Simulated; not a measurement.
# P_B in BP (F-43m): charge-transition levels and formation energies

Wanted: the transition levels of a antisite in BP (F-43m), from a cell of 64 host atoms with 1 B taken out and 1 P put in.

Calculated with an electronic-structure code; place-levels on LDA runs: charge-transition levels and formation energies with image-charge correction and potential alignment at the atomic sites.

### Step 1. The structure

The cell holds 64 atoms: 31 B and 33 P. Its edges and angles: a = 8.982 Å, b = 8.982 Å, c = 8.982 Å, α = 90.0°, β = 90.0°, γ = 90.0°. It derives from BP (space group F-43m). Nearest the centre at fractional (0.500, 0.500, 0.500): P57 at 0.00 Å, P31 at 1.94 Å, P53 at 1.94 Å, P8 at 1.94 Å, P46 at 1.94 Å, B50 at 3.18 Å, B28 at 3.18 Å, B12 at 3.18 Å.

Screening for the image-charge correction: ε∞ = 9.31, ε0 = 9.42, computed on the host (DFPT, PBEsol, on the r2SCAN cell), and a cell off the functional's own equilibrium shifts the ionic part.

The cell's shortest repeat is 9.0 Å.

### Step 2. The runs of each charge state

Levels follow from differences of total energies between charge states, each relaxed by itself.

Each atom starts 0.05 Å or so off its site in a random direction: a symmetric start keeps its symmetry, and would miss off-centre moves and Jahn–Teller distortions. Forces are taken at the zone centre alone. The cell holds 1 electron fewer than the neutral one, with a uniform background that keeps it neutral on the whole. The electron count is odd, so at least one spin is unpaired; this run locks the moment at 1 μB.

The sampling was tested on the host first: at the k-points planned (1x1x1 Gamma-centred) its energy lies 0.110 eV an atom from the dense-mesh value, so the final energies take a denser sampling.

One of the inputs; charge, spin and start change from state to state.

File qp1_M1.relax_smeared/input.yaml:

```yaml
crystal:
  lattice:
    - [8.98158614, 0.0, 0.0]
    - [0.0, 0.0, -8.98158614]
    - [0.0, 8.98158614, 0.0]
  atoms:
    - { symbol: B, position: [0.0, 0.0, 0.0] }
    - { symbol: B, position: [0.0, 0.25, 0.25] }
[... 5 atom lines left out ...]
    - { symbol: P, position: [0.375, 0.375, 0.375] }
[... 3 atom lines left out ...]
    - { symbol: B, position: [0.25, 0.25, 0.5] }
[... 6 atom lines left out ...]
    - { symbol: B, position: [0.25, 0.5, 0.25] }
[... 7 atom lines left out ...]
    - { symbol: B, position: [0.25, 0.5, 0.75] }
    - { symbol: B, position: [0.25, 0.75, 0.5] }
[... 2 atom lines left out ...]
    - { symbol: P, position: [0.375, 0.625, 0.625] }
[... 2 atom lines left out ...]
    - { symbol: B, position: [0.5, 0.25, 0.25] }
[... 3 atom lines left out ...]
    - { symbol: P, position: [0.625, 0.375, 0.125] }
[... 1 atom line left out ...]
    - { symbol: P, position: [0.875, 0.375, 0.375] }
[... 1 atom line left out ...]
    - { symbol: B, position: [0.5, 0.25, 0.75] }
[... 1 atom line left out ...]
    - { symbol: B, position: [0.75, 0.25, 0.5] }
[... 1 atom line left out ...]
    - { symbol: P, position: [0.625, 0.375, 0.625] }
[... 3 atom lines left out ...]
    - { symbol: B, position: [0.5, 0.75, 0.25] }
    - { symbol: B, position: [0.75, 0.5, 0.25] }
[... 1 atom line left out ...]
    - { symbol: P, position: [0.625, 0.625, 0.375] }
[... 3 atom lines left out ...]
    - { symbol: P, position: [0.5, 0.5, 0.5] }
    - { symbol: B, position: [0.5, 0.75, 0.75] }
    - { symbol: B, position: [0.75, 0.5, 0.75] }
    - { symbol: B, position: [0.75, 0.75, 0.5] }
[... 2 atom lines left out ...]
    - { symbol: P, position: [0.875, 0.625, 0.625] }
    - { symbol: P, position: [0.875, 0.875, 0.875] }
  host:
    repeats: [2, 2, 2]
    atoms:
      - { symbol: B, position: [0.0, 0.0, 0.0] }
      - { symbol: B, position: [0.0, 0.5, 0.5] }
      # ... 6 more atoms of the perfect host
total_charge: 1
basis:
  ecutwfc: 420
  xc_grid: 2
hamiltonian:
  xc: lda
kpoints:
  mp_grid: { grid: [1, 1, 1] }
magnetization:
  spin_polarized: true
  initial_magnetization: 1
  spin_locking: { lock_magnetization: hard }
scf:
  occupations: { method: fermi_dirac, width: 0.01 }
  max_iter: 100
output:
  forces: true
  charged_corrections:
    epsilon: 9.31
    static_epsilon: 9.42
    defect_position: [0.5, 0.5, 0.5]
relax:
  f_tol: 0.01
  max_steps: 80
  random_displacement: { amplitude: 0.05, seed: 1361 }
checkpoint:
  write: "../qp1_M1.relax_smeared.run"
  compress: false
  write_wavefunctions: true
  write_every: 100000
```

On the command line:

```console
dft run input.yaml --threads 4 --pin off --max-ram 9420MiB --backend cpu --events-out ev --progress --plain --runs-dir out
```

The relaxed structure is kept and the sampling changed to a 2×2×2 shifted mesh.

The run of this state that the levels use, under LDA:

File qp1_M1.point/input.yaml:

```yaml
crystal:
  checkpoint: "../qp1_M1.relax_smeared.run"
  host: checkpoint
total_charge: 1
basis:
  ecutwfc: 420
  xc_grid: 2
hamiltonian:
  xc: lda
kpoints:
  mp_grid: { grid: [2, 2, 2], shift: [0.5, 0.5, 0.5] }
magnetization:
  spin_polarized: true
  initial_magnetization: 1
  spin_locking: { lock_magnetization: hard }
scf:
  occupations: { method: fermi_dirac, width: 0.01 }
  max_iter: 100
output:
  forces: true
  eigenvalues: true
  charged_corrections:
    epsilon: 9.31
    static_epsilon: 9.42
    defect_position: [0.5, 0.5, 0.5]
  eigenstates: { localisation: true }
  populations: true
  efg: {}
checkpoint:
  write: "../qp1_M1.point.run"
  compress: false
  write_wavefunctions: false
  write_every: 100000
```

Relaxations under LDA at the zone centre alone; times on 4 threads of Arm Neoverse N1, shared host:

| charge | moment (μB) | occupations | outcome | steps | largest displacement against the far atoms (Å) | time |
| --- | --- | --- | --- | --- | --- | --- |
| 0 | 0 | fermi-dirac | converged | 6 | 0.26 | 29 s |
| +1 | 1 | fermi-dirac | converged | 5 | 0.23 | 50 s |
| 0 | 2 | fermi-dirac | converged | 11 | 0.23 | 1.7 min |

Single points under LDA at a 2×2×2 shifted mesh; times on 4 threads of Arm Neoverse N1, shared host:

| charge | moment (μB) | occupations | outcome | time |
| --- | --- | --- | --- | --- |
| 0 | 0 | fermi-dirac | converged | 52 s |
| +1 | 1 | fermi-dirac | converged | 2.6 min |
| 0 | 2 | fermi-dirac | converged | 2.1 min |

Distances (Å) from P57 to the nearest atoms after relaxation with LDA:

| charge | moment (μB) | 1. | 2. | 3. | 4. | 5. | 6. |
| --- | --- | --- | --- | --- | --- | --- | --- |
| 0 | 0 | P 2.20 | P 2.20 | P 2.20 | P 2.20 | B 3.21 | B 3.21 |
| 0 | 2 | P 2.14 | P 2.14 | P 2.14 | P 2.24 | B 3.12 | B 3.12 |
| +1 | 1 | P 2.17 | P 2.17 | P 2.17 | P 2.17 | B 3.21 | B 3.21 |

### Step 3. Levels against the band edges, LDA

A charged cell interacts with its images and the background, and its potential has another zero than the host's. place-levels removes the first by a point-charge model, screened by the static dielectric constant since the ions have relaxed around the charge, and the second by comparing potentials at atoms far from the defect.

The host is a run of the defect-free crystal in the same cutoffs, grids and k-points, so that basis and sampling errors cancel in part in the differences. The host is run in a cell of 8 atoms on a matching mesh. Its band edges are searched through the zone by a band path, so the gap is smaller than, or equal to, that on the mesh. Chemical potentials are energies per atom of B (alpha-rhombohedral (B12)) and P (black phosphorus), run with the same functional and cutoff.

File levels.point.yaml:

```yaml
host:
  run: host.point.run
states: [q0.point.run, qp1_M1.point.run, q0_M2.point.run]
geometry_from:
  q0.point.run: q0.relax_smeared.run
  qp1_M1.point.run: qp1_M1.relax_smeared.run
  q0_M2.point.run: q0_M2.relax_smeared.run
chemical_potentials:
  B:
    energy: -149.773834
    dataset: "<sha256 of the dataset>"
  P:
    energy: -725.958304
    dataset: <sha256 of the dataset>
epsilon: 9.31
static_epsilon: 9.42
vertical:
  - { from: qp1_M1.point.run, to: qp1_M1.point_neutral.run }
```

On the command line:

```console
dft place-levels levels.point.yaml -- --threads 4 --pin off --max-ram 9420MiB
```

Numbers of over 12 decimals in the logs are rounded to 6 here.

Log:

```text
[... repeated set-up lines and file paths are left out, and long positions are rounded to six places ...]
(+1/0) 0.882 eV above the valence edge, 0.263 eV under the conduction edge
formation energy of charge +1: +2.583 eV with the Fermi level at the valence edge
formation energy of charge 0: +3.466 eV with the Fermi level at the valence edge
vertical +1 to 0: no energy, since no alignment is typed
  the change from vertical[0].from (qp1_M1.point.run) to vertical[0].to (qp1_M1.point_neutral.run): by its potential at epsilon 9.31 it stands at 0.500 0.500 0.499, with an rms radius of about 4.5 Å (2.6 2.6 2.6 Å across the planes of the cell's vectors); [...]
  edges by lda, gap 1.145 eV; the host is sampled to repeats of 25.40 Å
  the defect's cells are sampled to repeats of 25.40 Å, like sampling
  charge +1: -28635.4815 eV with its correction of +0.401 eV, at epsilon 9.42, aligned at sites: +0.1595 eV, mean over 35 atomic sites at or beyond 4.49 Å from the defect at [0.5000, 0.5000, 0.5000], with +0.000000 for the charge's moments and without [...]
  charge 0: +0.000 eV for its dipole among its images, +0.000 omitted
  charge 0: states[2] (q0_M2.point.run) stands 0.329 eV higher, with a moment of 2.00 μB against 0.00
  states[2] (q0_M2.point.run): levels filled in part (TS 0.004 eV): its energy is of no whole electron's
  of states[1] (qp1_M1.point.run): how wide its charge is, is not read beside other atoms or cores, and a band state would take no correction. [...]
  of states[0] (q0.point.run): its alignment with the host at atomic sites is doubtful: the mean over the far sites moves by -0.0993 eV from their farther parts to their nearer, more than 0.05 eV. [...]
  of states[2] (q0_M2.point.run): its alignment with the host at atomic sites is doubtful: the mean over the far sites moves by -0.0667 eV from their farther parts to their nearer, more than 0.05 eV. [...]
  of vertical[0].from (qp1_M1.point.run): it parts from the run at its places by a charge that spreads by about 2.6 Å along one vector (1.6 Å or more is wide), by its potential at epsilon 9.31, taken for that of held ions (one typed too small widens it), [...]
```

The job ended after 0.42 s (4 threads of Arm Neoverse N1, shared host).

Levels between the charges placed, in eV above the valence top:

|  | gap (eV) | (+1/0) |
| --- | --- | --- |
| LDA | 1.14 | 0.88 |

Corrections by state:

| charge | moment (μB) | image terms and alignment (eV) | band filling (eV) | ε used | over the lowest of its charge, as the program ranks them, band filling apart (eV) |
| --- | --- | --- | --- | --- | --- |
| +1 | 1.0 | 0.401 | - | 9.42 | 0.000 |
| 0 | 0.0 | 0.000 | - | - | 0.000 |
| 0 | 2.0 | 0.000 | - | - | 0.329 |

The charged structures listed were also run neutral, and place-levels reads from each pair, by the potential or the spins, how wide the charge is by which they differ; that can be the carrier of either run.

| charge | rms radius (Å) | spread where it is widest against the cell (Å) | wide from (Å) | reading |
| --- | --- | --- | --- | --- |
| +1 | 4.5 | 2.61 | 1.56 | wide |

The neutral runs of these pairs need not share the spin of the lowest neutral state, and very wide values only mean spread over the cell.

From the program's caveats on the states, each cut to its opening words:

- charge +1 (1 μB): how wide its charge is, is not read beside other atoms or cores, and a band state would take no correction
- charge 0: its alignment with the host at atomic sites is doubtful: the mean over the far sites moves by -0.0993 eV from their farther parts to their nearer, more than [...]
- charge 0 (2 μB): its alignment with the host at atomic sites is doubtful: the mean over the far sites moves by -0.0667 eV from their farther parts to their nearer, more than [...]
- charge 0 (2 μB): its moments are held at its close (magnetization.spin_locking), by a field of 0.163 eV a Bohr magneton, and its energy and levels are of the state that this [...]

The host's formation energy from the elements is -0.453 eV per atom; it sets how far the chemical potentials can move.

Limit set by the element alone; other compounds of these elements are not counted. Chemical potentials from the elements' reference states: B 0.00 eV, P -0.91 eV. Formation energies (B-rich), with the Fermi level at the valence top and at the conduction bottom (gap 1.14 eV):

| charge | at valence top (eV) | at conduction bottom (eV) | correction included (eV) |
| --- | --- | --- | --- |
| +1 | 3.49 | 4.63 | 0.40 |
| 0 | 4.37 | 4.37 | 0.00 |

(Fermi level (eV), lowest formation energy (eV)): (0.00, 3.49), (0.10, 3.59), (0.21, 3.70), (0.31, 3.80), (0.42, 3.90), (0.52, 4.01), (0.62, 4.11), (0.73, 4.22), (0.83, 4.32), (0.94, 4.37), (1.04, 4.37), (1.14, 4.37)

Limit set by the element alone; other compounds of these elements are not counted. Chemical potentials from the elements' reference states: P 0.00 eV, B -0.91 eV. Formation energies (P-rich), with the Fermi level at the valence top and at the conduction bottom (gap 1.14 eV):

| charge | at valence top (eV) | at conduction bottom (eV) | correction included (eV) |
| --- | --- | --- | --- |
| +1 | 1.68 | 2.82 | 0.40 |
| 0 | 2.56 | 2.56 | 0.00 |

```tsv
Fermi level (eV)	lowest formation energy (eV)
0.00	1.68
0.10	1.78
0.21	1.89
0.31	1.99
0.42	2.09
0.52	2.20
0.62	2.30
0.73	2.41
0.83	2.51
0.94	2.56
1.04	2.56
1.14	2.56
```

### Step 4. What came out

- gap of the host: 1.14 eV (LDA)
- level (plus 1/0): 0.88 eV above the valence top
- lowest of the charges placed, just above the valence top (0.02 eV): +1
- lowest of the charges placed, just below the conduction bottom (0.02 eV): 0
- lowest formation energy at mid-gap of the charges run, B-rich: 4.06 eV
- lowest formation energy at mid-gap of the charges run, P-rich: 2.25 eV

In words: Of the charges placed (0 and +1), the lowest changes at 0.88 eV (+1/0) above the valence top, in a gap of 1.14 eV. (+1/0) lies nearer to a band edge than the share of the finite-size correction in it (0.40 eV), and that correction holds for a localised charge alone. Charges above +1 and below 0 were not placed, so these runs say nothing of levels that involve them. States placed: +1 at 1 μB; 0 at 0 μB and 2 μB. Other spin states or structures, where not listed, weren't placed. The program doubts the alignment of potentials for at least one state, a sign that the cell is small. What this leaves open: the images are only 9.0 Å apart; LDA makes the gap too small and tends to spread out bound carriers; force components of up to 0.42 eV/Å remain in a run at the final settings.

[Logs are printed without paths, hosts, clocks, repeated set-up lines and the standing remarks that a program may print on its own settings, such as how far it seeks lower states.]

[Hosts, paths, dates, database ids (printed as entryN), source tags and the programs' standing remarks are cut or masked in the printed files.]

[Where a table of states has a column of steps, it counts the stored structures, which are thinned; the runs took as many ionic steps or more.]

[A defect's name tells the site on which it was built; relaxed atoms can leave that site.]

[For some hosts the program warned that the k-mesh of the response run may be too coarse for force constants and the static dielectric constant; such warnings are not shown here.]
